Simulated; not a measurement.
# Effective band structure of GdSn3, part 2 of 2

Wanted: the spectral function A(k,E) of GdSn3 along the parent's path. Spin–orbit coupling is left out of the bands unless a step names it.

DFT, LDA+U, plane-wave PAW, default files, scalar-relativistic.

So far: Set-up; Effective bands.

## Step 2: Effective bands (continued)

The DOS has structure finer than the step of the table below, so its rows give means over 1 eV, whole bins alone (the curve runs from -24.8 to 1.48 eV). Peaks (eV: height): total -23.3: 30, -21.4: 116, -21.0: 18.8, -8.7: 68.6; Sn 5p -2.9: 2.39, -1.9: 1.64, -1.1: 1.82, 0.6: 1.47; Gd 4f -8.7: 67.4; Sn 5s -9.4: 0.733, -8.7: 0.743, -7.5: 1.72, -7.2: 1.52; Gd 5d -2.6: 0.753, -1.9: 0.756, -1.1: 0.780, 1.3: 1.52.

* holds the states left over by the projection beside any projected weight of its own. Table of DOS by E, zero at the Fermi level; means over each step; 7 of 9 lines; values in states/eV/cell:

| E (eV) | total | Sn 5p | Gd 4f | Sn 5s | Gd 5d | Gd 6s | Gd 6p* |
| --- | --- | --- | --- | --- | --- | --- | --- |
| -24 | 0 | 0 | 0 | 0 | 0 | 0 | 0 |
| -23 | 3.00 | 0.0472 | 0 | 0.00634 | 9.8e-4 | 6.9e-4 | 0 |
| -22 | 4.99 | 0.0117 | 9.4e-5 | 0.00279 | 0.00310 | 0.00141 | 0 |
| -21 | 28.0 | 0.0767 | 5.8e-4 | 0.0132 | 0.0180 | 0.00453 | 0 |
| -20 | 0 | 0 | 0 | 0 | 0 | 0 | 0 |
| -19 | 0 | 0 | 0 | 0 | 0 | 0 | 0 |
| -18 | 0 | 0 | 0 | 0 | 0 | 0 | 0 |
| -17 | 0 | 0 | 0 | 0 | 0 | 0 | 0 |
| -16 | 0 | 0 | 0 | 0 | 0 | 0 | 0 |
| -15 | 0 | 0 | 0 | 0 | 0 | 0 | 0 |
| -14 | 0 | 0 | 0 | 0 | 0 | 0 | 0 |
| -13 | 0 | 0 | 0 | 0 | 0 | 0 | 0 |
| -12 | 0 | 0 | 0 | 0 | 0 | 0 | 0 |
| -11 | 0.132 | 0.0132 | 0 | 0.0822 | 4.3e-4 | 0.0353 | 6.3e-4 |
| -10 | 0.729 | 0.163 | 0.00148 | 0.451 | 0.0168 | 0.0875 | 0.00881 |
| -9 | 7.93 | 0.265 | 6.94 | 0.595 | 0.0789 | 0.0282 | 0.0146 |
| -8 | 1.33 | 0.323 | 0.0377 | 0.791 | 0.109 | 0.0492 | 0.0156 |
| -7 | 1.71 | 0.331 | 0.00964 | 1.12 | 0.210 | 0.0161 | 0.0165 |
| -6 | 0.957 | 0.168 | 0.00414 | 0.641 | 0.131 | 0.00449 | 0.00638 |
| -5 | 0.296 | 0.0790 | 0.00127 | 0.175 | 0.0323 | 0.00620 | 0.00193 |
| -4 | 1.30 | 0.968 | 0.00190 | 0.0864 | 0.138 | 0.0871 | 0.0166 |
| -3 | 2.67 | 1.95 | 0.00392 | 0.138 | 0.491 | 0.0403 | 0.0427 |
| -2 | 2.33 | 1.44 | 0.00707 | 0.204 | 0.616 | 0.0264 | 0.0330 |
| -1 | 1.69 | 0.979 | 0.0109 | 0.228 | 0.410 | 0.0251 | 0.0289 |
| 0 | 2.08 | 1.14 | 0.0365 | 0.238 | 0.564 | 0.0436 | 0.0580 |

Simulated valence spectra by photon energy, shown to 13 eV, since a deeper line would dwarf them at some energies; the 100 % can be that line's tail at the edge; this run's widths, added to any smearing of the DOS itself: Gaussian 0.2 eV, Lorentzian 0.2 eV plus 0.03 an eV of depth. Table of intensity by binding energy, zero at the Fermi level; values in % of the maximum within 13 eV:

| binding energy (eV) | 21.2 eV | 40.8 eV | 1253.6 eV | 1486.7 eV | 9251.7 eV |
| --- | --- | --- | --- | --- | --- |
| -1.0 | 2.25 | 0.878 | 0.322 | 0.380 | 2.08 |
| -0.5 | 4.83 | 1.53 | 0.481 | 0.580 | 3.73 |
| 0.0 | 40.1 | 10.3 | 2.52 | 3.17 | 26.0 |
| 0.5 | 46.7 | 11.8 | 2.80 | 3.53 | 28.1 |
| 1.0 | 76.8 | 19.0 | 4.60 | 5.85 | 51.3 |
| 1.5 | 63.0 | 15.4 | 3.77 | 4.79 | 41.0 |
| 2.0 | 90.1 | 22.0 | 4.97 | 6.32 | 51.0 |
| 2.5 | 96.2 | 22.5 | 5.18 | 6.60 | 50.9 |
| 3.0 | 88.8 | 19.3 | 5.05 | 6.45 | 52.3 |
| 3.5 | 54.1 | 11.4 | 3.52 | 4.47 | 38.8 |
| 4.0 | 37.6 | 8.09 | 2.75 | 3.46 | 30.3 |
| 4.5 | 18.6 | 4.52 | 1.77 | 2.17 | 18.2 |
| 5.0 | 8.15 | 3.21 | 1.60 | 1.93 | 19.7 |
| 5.5 | 12.3 | 5.33 | 2.62 | 3.21 | 39.6 |
| 6.0 | 16.5 | 7.00 | 3.49 | 4.27 | 53.1 |
| 6.5 | 20.3 | 8.66 | 4.48 | 5.44 | 65.5 |
| 7.0 | 24.5 | 11.0 | 6.07 | 7.26 | 82.8 |
| 7.5 | 26.4 | 13.6 | 8.74 | 10.1 | 99.0 |
| 8.0 | 19.9 | 17.4 | 14.5 | 15.3 | 65.8 |
| 8.5 | 31.9 | 68.5 | 67.5 | 67.8 | 70.7 |
| 9.0 | 24.9 | 48.2 | 47.0 | 47.4 | 64.9 |
| 9.5 | 12.6 | 12.9 | 11.3 | 12.0 | 52.9 |
| 10.0 | 6.93 | 6.51 | 5.35 | 5.88 | 38.2 |
| 10.5 | 3.50 | 4.10 | 3.22 | 3.58 | 24.9 |
| 11.0 | 1.65 | 2.88 | 2.07 | 2.28 | 11.9 |
| 11.5 | - | 2.38 | 1.55 | 1.70 | 6.25 |
| 12.0 | - | 2.24 | 1.35 | 1.50 | 4.85 |
| 12.5 | - | 2.25 | 1.27 | 1.43 | 4.37 |

Maxima picked by a test of local sharpness, so broad peaks and shoulders can be missing; peaks within 0.45 eV of a curve's cut are left out. Valence peaks, by row:

| photon energy (eV) | binding energy (eV) | height (% of the maximum within 13 eV) | main shell | its share (%) |
| --- | --- | --- | --- | --- |
| 21.2 | 8.7 | 40.4 | Gd 4f | 65.67 |
| 21.2 | 7.35 | 27.2 | Gd 5d | 61.45 |
| 21.2 | 2.65 | 100 | Gd 5d | 52.15 |
| 21.2 | 1.95 | 90.92 | Gd 5d | 59 |
| 21.2 | 1.1 | 80.87 | Gd 5d | 58.16 |
| 21.2 | 0.2 | 58.8 | Gd 5d | 60.17 |
| 40.8 | 23.3 | 142.3 | Gd 5p | 81.72 |
| 40.8 | 21.35 | 591.5 | Sn 4d | 84.6 |
| 40.8 | 8.7 | 100 | Gd 4f | 94.7 |
| 40.8 | 2.6 | 22.96 | Gd 5d | 70.64 |
| 40.8 | 1.95 | 22.26 | Gd 5d | 74.16 |
| 40.8 | 1.1 | 19.99 | Gd 5d | 72.42 |
| 40.8 | 0.2 | 14.85 | Gd 5d | 73.35 |
| 1254 | 21.4 | 314.8 | Sn 4d | 96.37 |
| 1254 | 8.7 | 100 | Gd 4f | 97.5 |
| 1254 | 2.7 | 5.431 | Sn 5p | 51.38 |
| 1254 | 1.1 | 4.834 | Sn 5p | 40.02 |
| 1487 | 21.4 | 363.9 | Sn 4d | 95.71 |
| 1487 | 8.7 | 100 | Gd 4f | 96.77 |
| 1487 | 2.7 | 6.928 | Sn 5p | 52.8 |
| 1487 | 1.9 | 6.442 | Sn 5p | 43.44 |
| 1487 | 1.1 | 6.156 | Sn 5p | 41.18 |
| 1487 | 0.2 | 4.456 | Sn 5p | 39.21 |
| 9252 | 23.35 | 345 | Gd 5p | 92.23 |
| 9252 | 21.3 | 770.8 | Sn 4d | 66.03 |
| 9252 | 8.7 | 82.9 | Sn 5s | 48.49 |
| 9252 | 7.45 | 100 | Sn 5s | 87.48 |
| 9252 | 2.75 | 54.31 | Sn 5p | 62.74 |
| 9252 | 1.85 | 52.83 | Sn 5p | 48.35 |
| 9252 | 1.1 | 54.49 | Sn 5p | 42.76 |
| 9252 | 0.2 | 36.39 | Sn 5p | 44.13 |

Sums over each group's atoms; left-over states aren't shared out by site. Site centres, by row:

| group | element | shell | occupied states | centre of occupied part (eV) | centre up to the window's top (eV) |
| --- | --- | --- | --- | --- | --- |
| Gd1 | Gd | 6s | 0.4314 | -6.422 | -4.435 |
| Gd1 | Gd | 5p | 5.868 | -22.23 | -22.23 |
| Gd1 | Gd | 5d | 2.5 | -3.33 | -1.726 |
| Gd1 | Gd | 4f | 7.033 | -8.657 | -8.445 |
| Sn2 | Sn | 5s | 4.633 | -6.801 | -6.168 |
| Sn2 | Sn | 5p | 7.332 | -3.688 | -2.781 |
| Sn2 | Sn | 4d | 29.97 | -21.37 | -21.36 |

Recipe: projected DOS times atomic cross section and asymmetry factor (linear light, 10° from the polarisation), occupied states only, Fermi edge at 77 K, a Lorentzian width of 0.2 eV growing by 0.03 eV per eV of binding energy, and a resolution of 0.2 eV. Curves are cut 10 eV under the photon energy, above any shell that the free atom's threshold puts out of reach, or at the lower edge of the window: 11.2 eV at 21.2 eV, 24.9 eV at 40.8 eV, 24.9 eV at 1253.6 eV, 24.9 eV at 1486.7 eV and 24.9 eV at 9251.7 eV. A star in tables and legends marks shells that hold the states left over by the projection (0.2 % of the filled ones), a stand-in for orbitals that the files don't project on. Matrix elements of the solid and inelastic losses aren't modelled, nor non-dipole terms, which matter above 3 keV.

Share of each shell in the spectrum's area (%), by photon energy:

| shell | 21.2 eV | 40.8 eV | 1253.6 eV | 1486.7 eV | 9251.7 eV |
| --- | --- | --- | --- | --- | --- |
| Gd 5p | 0.0 | 26.9 | 7.4 | 8.7 | 40.7 |
| Gd 5d | 50.6 | 5.5 | 1.2 | 1.4 | 1.4 |
| Gd 4f | 5.1 | 6.4 | 13.7 | 11.9 | 1.3 |
| Sn 5s | 0.0 | 0.9 | 2.1 | 2.5 | 15.9 |
| Sn 5p | 44.0 | 1.9 | 1.9 | 2.1 | 6.1 |
| Sn 4d | 0.0 | 58.4 | 73.6 | 73.4 | 34.0 |

States with weight above 0.08 nearest the zero at Γ of the zone, within the window kept, -8.9 to 1.8 eV (levels that the program groups as degenerate share a row):

| E (eV) | weight, total | spin |
| --- | --- | --- |
| -8.69 | 0.76 | up |
| -8.68 | 0.26 | up |
| -3.03 | 0.09 | up |
| -3.00 | 0.09 | down |
| 0.97 | 0.58 | up |
| 1.31 | 0.21 | down |
| 1.32 | 0.09 | up |
| 1.55 | 0.08 | down |
| 1.66 | 0.52 | down |
| 1.69 | 0.22 | up |

States with weight above 0.08 nearest the zero at X of the zone, within the window kept, -8.9 to 1.8 eV (levels that the program groups as degenerate share a row):

| E (eV) | weight, total | spin |
| --- | --- | --- |
| -5.46 | 0.66 | up |
| -5.41 | 0.66 | down |
| -3.03 | 0.97 | up |
| -3.00 | 0.97 | down |
| 0.97 | 0.81 | up |
| 1.31 | 0.93 | down |
| 1.32 | 0.30 | up |
| 1.55 | 0.31 | down |
| 1.66 | 0.83 | down |
| 1.69 | 0.59 | up |

States with weight above 0.08 nearest the zero at U of the zone, within the window kept, -8.9 to 1.8 eV (levels that the program groups as degenerate share a row):

| E (eV) | weight, total | spin |
| --- | --- | --- |
| -2.69 | 0.39 | up |
| -2.67 | 0.36 | down |
| -2.63 | 0.77 | down |
| -2.42 | 0.69 | up |
| -2.22 | 0.71 | down |
| 0.52 | 0.26 | up |
| 0.56 | 0.26 | down |
| 1.32 | 0.16 | up |
| 1.51 | 0.12 | down |
| 1.69 | 0.53 | up |

States with weight above 0.08 nearest the zero at K of the zone, within the window kept, -8.9 to 1.8 eV (levels that the program groups as degenerate share a row):

| E (eV) | weight, total | spin |
| --- | --- | --- |
| -2.69 | 0.39 | up |
| -2.67 | 0.36 | down |
| -2.63 | 0.77 | down |
| -2.42 | 0.69 | up |
| -2.22 | 0.71 | down |
| 0.52 | 0.26 | up |
| 0.56 | 0.26 | down |
| 1.32 | 0.16 | up |
| 1.51 | 0.12 | down |
| 1.69 | 0.53 | up |

At the Fermi level the DOS is 2.48 states/eV a cell, and on the broadened curves Sn 5p holds 55 % of the total there.

## Step 3: Results

| Quantity | Value |
| --- | --- |
| least gap of the main run, on its meshes and path | under 0.05 eV or none |
| weight of the stored levels near the edges (6 eV each way at most) held by levels of under half a state | 56 %, in 10.3 levels a point |
| strongest listed peak within 13 eV of the zero, at 1486.7 eV | 8.7 eV binding, mostly Gd 4f |
| strongest listed peak within 13 eV of the zero, at 21.2 eV | 2.6 eV binding, mostly Gd 5d |
| Gd 4f centre of the filled part | -8.66 eV (7.0 states an atom) |

In words: In GdSn3, 12 % of the unfolded weight of the stored levels near the edges (6 eV each way at most) lies in levels of weight 0.8 or more, which follow one band of the small cell, and 56 % in levels under 0.5 (counting the strongest levels, 40 or so a point); close or degenerate levels can share a band's weight without a visible splitting, and the cell has no clear gap on its mesh. At 21.2 eV the valence spectrum has its highest listed peaks within 10.8 eV at 0.2 eV (Gd 5d), 1.1 eV (Gd 5d), 1.9 eV (Gd 5d), 2.6 eV (Gd 5d) and 8.7 eV (Gd 4f). At 1486.7 eV the valence spectrum has its highest listed peak within 13 eV at 8.7 eV (Gd 4f), and the deeper Sn 4d line at 21.4 eV is higher still (without the spin–orbit splitting that a measurement shows). The shell named is the one with most of the intensity, cross sections included, not always the one with most states there. In the main run, from 1486.7 eV towards hard X-rays the Sn 5s share grows by 13 points, as its cross section falls more slowly with photon energy than those of the shells it gains on. The state is magnetic, reached from one typed start; no other magnetic start was tried. Band theory can't give the multiplets or the screened and unscreened peaks that open f shells show in photoemission, so the f part is a rough guide. Spin–orbit coupling is left out, which matters for the heavy atoms here. The small cell is a construct: the lattice that results if the sites told apart by the superstructure are taken as alike. No such crystal need exist. Point labels of the unfolded spectra are those of the small cell's ideal zone; band tables of other cells use their own zones, and a strained cell shifts the points a little. In an ordered cell, fractional weights come from the new period, which folds the small cell's bands onto each other and mixes them.

The run (SCF, states at listed k-points, bands and DOS, LDA+U, spin-polarised, GdSn3, 4 atoms, k-mesh 8×8×8, cutoff 420 eV, dense mesh 10×10×10) took 16 s on 4 threads of Arm Neoverse V2, shared host.

[Hosts, paths, dates, database ids (printed as entryN), source tags and the programs' standing remarks are cut or masked in the printed files.]

[Maps of the electrostatic potential energy from the program leave out the sawtooth potential of an applied field or a dipole correction, so their vacuum need not be flat; work functions include it.]
